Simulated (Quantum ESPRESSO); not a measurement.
# How the functional moves the magnetism of BeCo, part 2 of 3

How much do the magnetic results of BeCo hang on the functional?

Quantum ESPRESSO 7.5; LDA; plane waves with GBRV 1.5 LDA potentials, no spin-orbit coupling (settings of the first rung).

So far, largest spin moment in the atom's sphere (μB): step 2 (rung 1, start ferro +, LDA GBRV, Quantum ESPRESSO) 0.205; step 4 (rung 2, start ferro +, PBEsol GBRV, Quantum ESPRESSO) 0.377; step 6 (rung 3, start ferro +, PBE GBRV, Quantum ESPRESSO) 0.363.

**7. Rung 3, start antiferro q=(1/2,1/2,1/2) +-**

Level of this step: PBE; plane waves with GBRV 1.5 PBE potentials, no spin-orbit coupling (Quantum ESPRESSO).

pw.in reads:

```
&CONTROL
  calculation = 'scf'
  prefix = 'pwscf'
  outdir = './tmp'
  pseudo_dir = './pseudo'
  disk_io = 'nowf'
  tprnfor = .true.
  tstress = .true.
/
&SYSTEM
  ibrav = 0
  nat = 4
  ntyp = 3
  ecutwfc = 40
  ecutrho = 280
  nbnd = 30
  occupations = 'smearing'
  smearing = 'fd'
  degauss = 0.00999582
  nspin = 2
  starting_magnetization(1) = 0
  starting_magnetization(2) = 0.1176
  starting_magnetization(3) = -0.1176
/
&ELECTRONS
  conv_thr = 8d-09
  electron_maxstep = 150
  mixing_beta = 0.3
/
ATOMIC_SPECIES
Be      9.0122 be_pbe_v1.4.uspp.F.UPF
Co1    58.9332 co_pbe_v1.2.uspp.F.UPF
Co2    58.9332 co_pbe_v1.2.uspp.F.UPF
CELL_PARAMETERS bohr
   9.8492525615    0.0000000000    0.0000000000
   4.9246262808    4.9246262808    0.0000000000
   4.9246262808    0.0000000000    4.9246262808
ATOMIC_POSITIONS crystal
Be      0.0000000000    0.0000000000    0.0000000000
Be      0.5000000000    0.0000000000    0.0000000000
Co1     0.7500000000    0.5000000000    0.5000000000
Co2     0.2500000000    0.5000000000    0.5000000000
K_POINTS automatic
5 10 10 0 0 0
```

The run is started by

```sh
$ OMP_NUM_THREADS=1 mpirun -n 2 pw.x -nk 2 -in pw.in > pw.out
```

Output:

```text
     [... lines left out ...]
Program PWSCF v.7.5 starts
     [... lines left out ...]
     number of atoms/cell      =            4
     [... lines left out ...]
     number of electrons       =        42.00
     number of Kohn-Sham states=           30
     kinetic-energy cutoff     =      40.0000  Ry
     charge density cutoff     =     280.0000  Ry
     scf convergence threshold =      8.0E-09
     [... lines left out ...]
     48 Sym. Ops., with inversion, found (24 have fractional translation)
     [... lines left out ...]
     number of k points=    28  Fermi-Dirac smearing, width (Ry)=  0.0100
     [... lines left out ...]
     iteration # 18     ecut=    40.00 Ry     beta= 0.30
     [... lines left out ...]
     Magnetic moment per site  (integrated on atomic sphere of radius R)
     atom   1 (R=0.179)  charge=  3.1815  magn= -0.0000
     atom   2 (R=0.179)  charge=  3.1815  magn= -0.0000
     atom   3 (R=0.179)  charge= 15.1429  magn=  0.0010
     atom   4 (R=0.179)  charge= 15.1429  magn=  0.0012
     [... lines left out ...]
     the Fermi energy is    14.5502 ev
!    total energy              =    -653.55957795 Ry
     estimated scf accuracy    <          1.7E-09 Ry
     smearing contrib. (-TS)   =      -0.01811971 Ry
     [... lines left out ...]
     total magnetization       =     0.00 Bohr mag/cell
     absolute magnetization    =     0.00 Bohr mag/cell
     convergence has been achieved in  18 iterations
     [... lines left out ...]
     Total force =     0.000000     Total SCF correction =     0.000000
     [... lines left out ...]
          total   stress  (Ry/bohr**3)                   (kbar)     P=      -29.00
     [... lines left out ...]
```

It took 29 s on 2 MPI ranks of Intel Xeon Platinum 8488C (Sapphire Rapids), shared host; peak memory 0.23 GiB.

Read from the output:

```yaml
magnetization: 0 μB
final_state: non-magnetic
largest_moment: 0 μB
```

**8. Rung 4, start ferro +**

pw.in reads:

```
&CONTROL
  calculation = 'scf'
  prefix = 'pwscf'
  outdir = './tmp'
  pseudo_dir = './pseudo'
  disk_io = 'nowf'
  tprnfor = .true.
  tstress = .true.
/
&SYSTEM
  ibrav = 0
  nat = 2
  ntyp = 2
  ecutwfc = 40
  ecutrho = 280
  nbnd = 18
  input_dft = 'wc'
  occupations = 'smearing'
  smearing = 'fd'
  degauss = 0.00999582
  nspin = 2
  starting_magnetization(1) = 0
  starting_magnetization(2) = 0.1176
/
&ELECTRONS
  conv_thr = 4d-09
  electron_maxstep = 150
  mixing_beta = 0.3
/
ATOMIC_SPECIES
Be      9.0122 be_pbe_v1.4.uspp.F.UPF
Co     58.9332 co_pbe_v1.2.uspp.F.UPF
CELL_PARAMETERS bohr
   4.9246262808    0.0000000000    0.0000000000
   0.0000000000    4.9246262808    0.0000000000
   0.0000000000    0.0000000000    4.9246262808
ATOMIC_POSITIONS crystal
Be      0.0000000000    0.0000000000    0.0000000000
Co      0.5000000000    0.5000000000    0.5000000000
K_POINTS automatic
10 10 10 0 0 0
```

Output:

```text
     [... lines left out ...]
Program PWSCF v.7.5 starts
     [... lines left out ...]
     number of atoms/cell      =            2
     [... lines left out ...]
     number of electrons       =        21.00
     number of Kohn-Sham states=           18
     kinetic-energy cutoff     =      40.0000  Ry
     charge density cutoff     =     280.0000  Ry
     scf convergence threshold =      4.0E-09
     [... lines left out ...]
     48 Sym. Ops., with inversion, found
     [... lines left out ...]
     number of k points=    56  Fermi-Dirac smearing, width (Ry)=  0.0100
     [... lines left out ...]
     iteration # 16     ecut=    40.00 Ry     beta= 0.30
     [... lines left out ...]
     Magnetic moment per site  (integrated on atomic sphere of radius R)
     atom   1 (R=0.357)  charge=  3.1715  magn= -0.0170
     atom   2 (R=0.357)  charge= 15.1458  magn=  0.3573
     [... lines left out ...]
     the Fermi energy is    14.4808 ev
!    total energy              =    -326.58100075 Ry
     estimated scf accuracy    <          2.1E-10 Ry
     smearing contrib. (-TS)   =      -0.00859317 Ry
     [... lines left out ...]
     total magnetization       =     0.34 Bohr mag/cell
     absolute magnetization    =     0.39 Bohr mag/cell
     convergence has been achieved in  16 iterations
     [... lines left out ...]
     Total force =     0.000000     Total SCF correction =     0.000000
     [... lines left out ...]
          total   stress  (Ry/bohr**3)                   (kbar)     P=      -75.53
     [... lines left out ...]
```

Wall time 7.7 s (2 MPI ranks); peak memory 0.16 GiB.

Read from the output:

| Property | Result |
| --- | --- |
| magnetization | 0.336 μB |
| final state | ferromagnetic |
| largest moment | 0.3573 μB |

**9. Rung 4, start antiferro q=(1/2,1/2,1/2) +-**

pw.in reads:

```
&CONTROL
  calculation = 'scf'
  prefix = 'pwscf'
  outdir = './tmp'
  pseudo_dir = './pseudo'
  disk_io = 'nowf'
  tprnfor = .true.
  tstress = .true.
/
&SYSTEM
  ibrav = 0
  nat = 4
  ntyp = 3
  ecutwfc = 40
  ecutrho = 280
  nbnd = 30
  input_dft = 'wc'
  occupations = 'smearing'
  smearing = 'fd'
  degauss = 0.00999582
  nspin = 2
  starting_magnetization(1) = 0
  starting_magnetization(2) = 0.1176
  starting_magnetization(3) = -0.1176
/
&ELECTRONS
  conv_thr = 8d-09
  electron_maxstep = 150
  mixing_beta = 0.3
/
ATOMIC_SPECIES
Be      9.0122 be_pbe_v1.4.uspp.F.UPF
Co1    58.9332 co_pbe_v1.2.uspp.F.UPF
Co2    58.9332 co_pbe_v1.2.uspp.F.UPF
CELL_PARAMETERS bohr
   9.8492525615    0.0000000000    0.0000000000
   4.9246262808    4.9246262808    0.0000000000
   4.9246262808    0.0000000000    4.9246262808
ATOMIC_POSITIONS crystal
Be      0.0000000000    0.0000000000    0.0000000000
Be      0.5000000000    0.0000000000    0.0000000000
Co1     0.7500000000    0.5000000000    0.5000000000
Co2     0.2500000000    0.5000000000    0.5000000000
K_POINTS automatic
5 10 10 0 0 0
```

Output:

```text
     [... lines left out ...]
Program PWSCF v.7.5 starts
     [... lines left out ...]
     number of atoms/cell      =            4
     [... lines left out ...]
     number of electrons       =        42.00
     number of Kohn-Sham states=           30
     kinetic-energy cutoff     =      40.0000  Ry
     charge density cutoff     =     280.0000  Ry
     scf convergence threshold =      8.0E-09
     [... lines left out ...]
     48 Sym. Ops., with inversion, found (24 have fractional translation)
     [... lines left out ...]
     number of k points=    28  Fermi-Dirac smearing, width (Ry)=  0.0100
     [... lines left out ...]
     iteration # 21     ecut=    40.00 Ry     beta= 0.30
     [... lines left out ...]
     Magnetic moment per site  (integrated on atomic sphere of radius R)
     atom   1 (R=0.179)  charge=  3.1715  magn=  0.0000
     atom   2 (R=0.179)  charge=  3.1715  magn=  0.0000
     atom   3 (R=0.179)  charge= 15.1475  magn= -0.0012
     atom   4 (R=0.179)  charge= 15.1475  magn= -0.0012
     [... lines left out ...]
     the Fermi energy is    14.4493 ev
!    total energy              =    -653.16184955 Ry
     estimated scf accuracy    <          6.8E-09 Ry
     smearing contrib. (-TS)   =      -0.01813583 Ry
     [... lines left out ...]
     total magnetization       =    -0.00 Bohr mag/cell
     absolute magnetization    =     0.00 Bohr mag/cell
     convergence has been achieved in  21 iterations
     [... lines left out ...]
     Total force =     0.000000     Total SCF correction =     0.000000
     [... lines left out ...]
          total   stress  (Ry/bohr**3)                   (kbar)     P=      -77.57
     [... lines left out ...]
```

Run time: 34 s. Hardware: 2 MPI ranks; peak memory 0.23 GiB.

Read from the output:

```
magnetization  : 0 μB
final state    : non-magnetic
largest moment : 0 μB
```

**10. Rung 5, start ferro +**

pw.in reads:

```
&CONTROL
  calculation = 'scf'
  prefix = 'pwscf'
  outdir = './tmp'
  pseudo_dir = './pseudo'
  disk_io = 'nowf'
  tprnfor = .true.
  tstress = .true.
/
&SYSTEM
  ibrav = 0
  nat = 2
  ntyp = 2
  ecutwfc = 40
  ecutrho = 280
  nbnd = 18
  input_dft = 'revpbe'
  occupations = 'smearing'
  smearing = 'fd'
  degauss = 0.00999582
  nspin = 2
  starting_magnetization(1) = 0
  starting_magnetization(2) = 0.1176
/
&ELECTRONS
  conv_thr = 4d-09
  electron_maxstep = 150
  mixing_beta = 0.3
/
ATOMIC_SPECIES
Be      9.0122 be_pbe_v1.4.uspp.F.UPF
Co     58.9332 co_pbe_v1.2.uspp.F.UPF
CELL_PARAMETERS bohr
   4.9246262808    0.0000000000    0.0000000000
   0.0000000000    4.9246262808    0.0000000000
   0.0000000000    0.0000000000    4.9246262808
ATOMIC_POSITIONS crystal
Be      0.0000000000    0.0000000000    0.0000000000
Co      0.5000000000    0.5000000000    0.5000000000
K_POINTS automatic
10 10 10 0 0 0
```

Output:

```text
     [... lines left out ...]
Program PWSCF v.7.5 starts
     [... lines left out ...]
     number of atoms/cell      =            2
     [... lines left out ...]
     number of electrons       =        21.00
     number of Kohn-Sham states=           18
     kinetic-energy cutoff     =      40.0000  Ry
     charge density cutoff     =     280.0000  Ry
     scf convergence threshold =      4.0E-09
     [... lines left out ...]
     48 Sym. Ops., with inversion, found
     [... lines left out ...]
     number of k points=    56  Fermi-Dirac smearing, width (Ry)=  0.0100
     [... lines left out ...]
     iteration # 16     ecut=    40.00 Ry     beta= 0.30
     [... lines left out ...]
     Magnetic moment per site  (integrated on atomic sphere of radius R)
     atom   1 (R=0.357)  charge=  3.1779  magn= -0.0180
     atom   2 (R=0.357)  charge= 15.1417  magn=  0.3677
     [... lines left out ...]
     the Fermi energy is    14.6726 ev
!    total energy              =    -326.87041756 Ry
     estimated scf accuracy    <          9.0E-11 Ry
     smearing contrib. (-TS)   =      -0.00858212 Ry
     [... lines left out ...]
     total magnetization       =     0.34 Bohr mag/cell
     absolute magnetization    =     0.41 Bohr mag/cell
     convergence has been achieved in  16 iterations
     [... lines left out ...]
     Total force =     0.000000     Total SCF correction =     0.000000
     [... lines left out ...]
          total   stress  (Ry/bohr**3)                   (kbar)     P=       12.07
     [... lines left out ...]
```

The job ended after 7.6 s (2 MPI ranks; peak memory 0.16 GiB; 15 s of CPU time).

This step gave:

* magnetization: 0.343 μB
* final state: ferromagnetic
* largest moment: 0.3677 μB

**11. Rung 5, start antiferro q=(1/2,1/2,1/2) +-**

pw.in reads:

```
&CONTROL
  calculation = 'scf'
  prefix = 'pwscf'
  outdir = './tmp'
  pseudo_dir = './pseudo'
  disk_io = 'nowf'
  tprnfor = .true.
  tstress = .true.
/
&SYSTEM
  ibrav = 0
  nat = 4
  ntyp = 3
  ecutwfc = 40
  ecutrho = 280
  nbnd = 30
  input_dft = 'revpbe'
  occupations = 'smearing'
  smearing = 'fd'
  degauss = 0.00999582
  nspin = 2
  starting_magnetization(1) = 0
  starting_magnetization(2) = 0.1176
  starting_magnetization(3) = -0.1176
/
&ELECTRONS
  conv_thr = 8d-09
  electron_maxstep = 150
  mixing_beta = 0.3
/
ATOMIC_SPECIES
Be      9.0122 be_pbe_v1.4.uspp.F.UPF
Co1    58.9332 co_pbe_v1.2.uspp.F.UPF
Co2    58.9332 co_pbe_v1.2.uspp.F.UPF
CELL_PARAMETERS bohr
   9.8492525615    0.0000000000    0.0000000000
   4.9246262808    4.9246262808    0.0000000000
   4.9246262808    0.0000000000    4.9246262808
ATOMIC_POSITIONS crystal
Be      0.0000000000    0.0000000000    0.0000000000
Be      0.5000000000    0.0000000000    0.0000000000
Co1     0.7500000000    0.5000000000    0.5000000000
Co2     0.2500000000    0.5000000000    0.5000000000
K_POINTS automatic
5 10 10 0 0 0
```

Output:

```text
     [... lines left out ...]
Program PWSCF v.7.5 starts
     [... lines left out ...]
     number of atoms/cell      =            4
     [... lines left out ...]
     number of electrons       =        42.00
     number of Kohn-Sham states=           30
     kinetic-energy cutoff     =      40.0000  Ry
     charge density cutoff     =     280.0000  Ry
     scf convergence threshold =      8.0E-09
     [... lines left out ...]
     48 Sym. Ops., with inversion, found (24 have fractional translation)
     [... lines left out ...]
     number of k points=    28  Fermi-Dirac smearing, width (Ry)=  0.0100
     [... lines left out ...]
     iteration # 19     ecut=    40.00 Ry     beta= 0.30
     [... lines left out ...]
     Magnetic moment per site  (integrated on atomic sphere of radius R)
     atom   1 (R=0.179)  charge=  3.1779  magn= -0.0001
     atom   2 (R=0.179)  charge=  3.1779  magn= -0.0001
     atom   3 (R=0.179)  charge= 15.1435  magn=  0.0027
     atom   4 (R=0.179)  charge= 15.1435  magn=  0.0028
     [... lines left out ...]
     the Fermi energy is    14.6377 ev
!    total energy              =    -653.74060069 Ry
     estimated scf accuracy    <          7.8E-09 Ry
     smearing contrib. (-TS)   =      -0.01810060 Ry
     [... lines left out ...]
     total magnetization       =     0.01 Bohr mag/cell
     absolute magnetization    =     0.01 Bohr mag/cell
     convergence has been achieved in  19 iterations
     [... lines left out ...]
     Total force =     0.000000     Total SCF correction =     0.000000
     [... lines left out ...]
          total   stress  (Ry/bohr**3)                   (kbar)     P=        9.23
     [... lines left out ...]
```

Run time: 29 s. Hardware: 2 MPI ranks; peak memory 0.23 GiB; 57 s of CPU time.

Read from the output:

* magnetization: 0.005 μB
* final state: non-magnetic
* largest moment: 0 μB

(Part 2 of 3 ends here.)

[Logs and program files are shortened in this print: banners, set-up blocks, solver, clock and traceback lines can be left out without a mark of their own.]

[Logs are printed without paths, hosts, clocks, repeated set-up lines and the standing remarks that a program may print on its own settings, such as how far it seeks lower states.]

[Hosts, paths, dates, database ids (printed as entryN), source tags and the programs' standing remarks are cut or masked in the printed files.]

[Where a cell is said to come from a database of computed structures, the database is the Materials Project.]
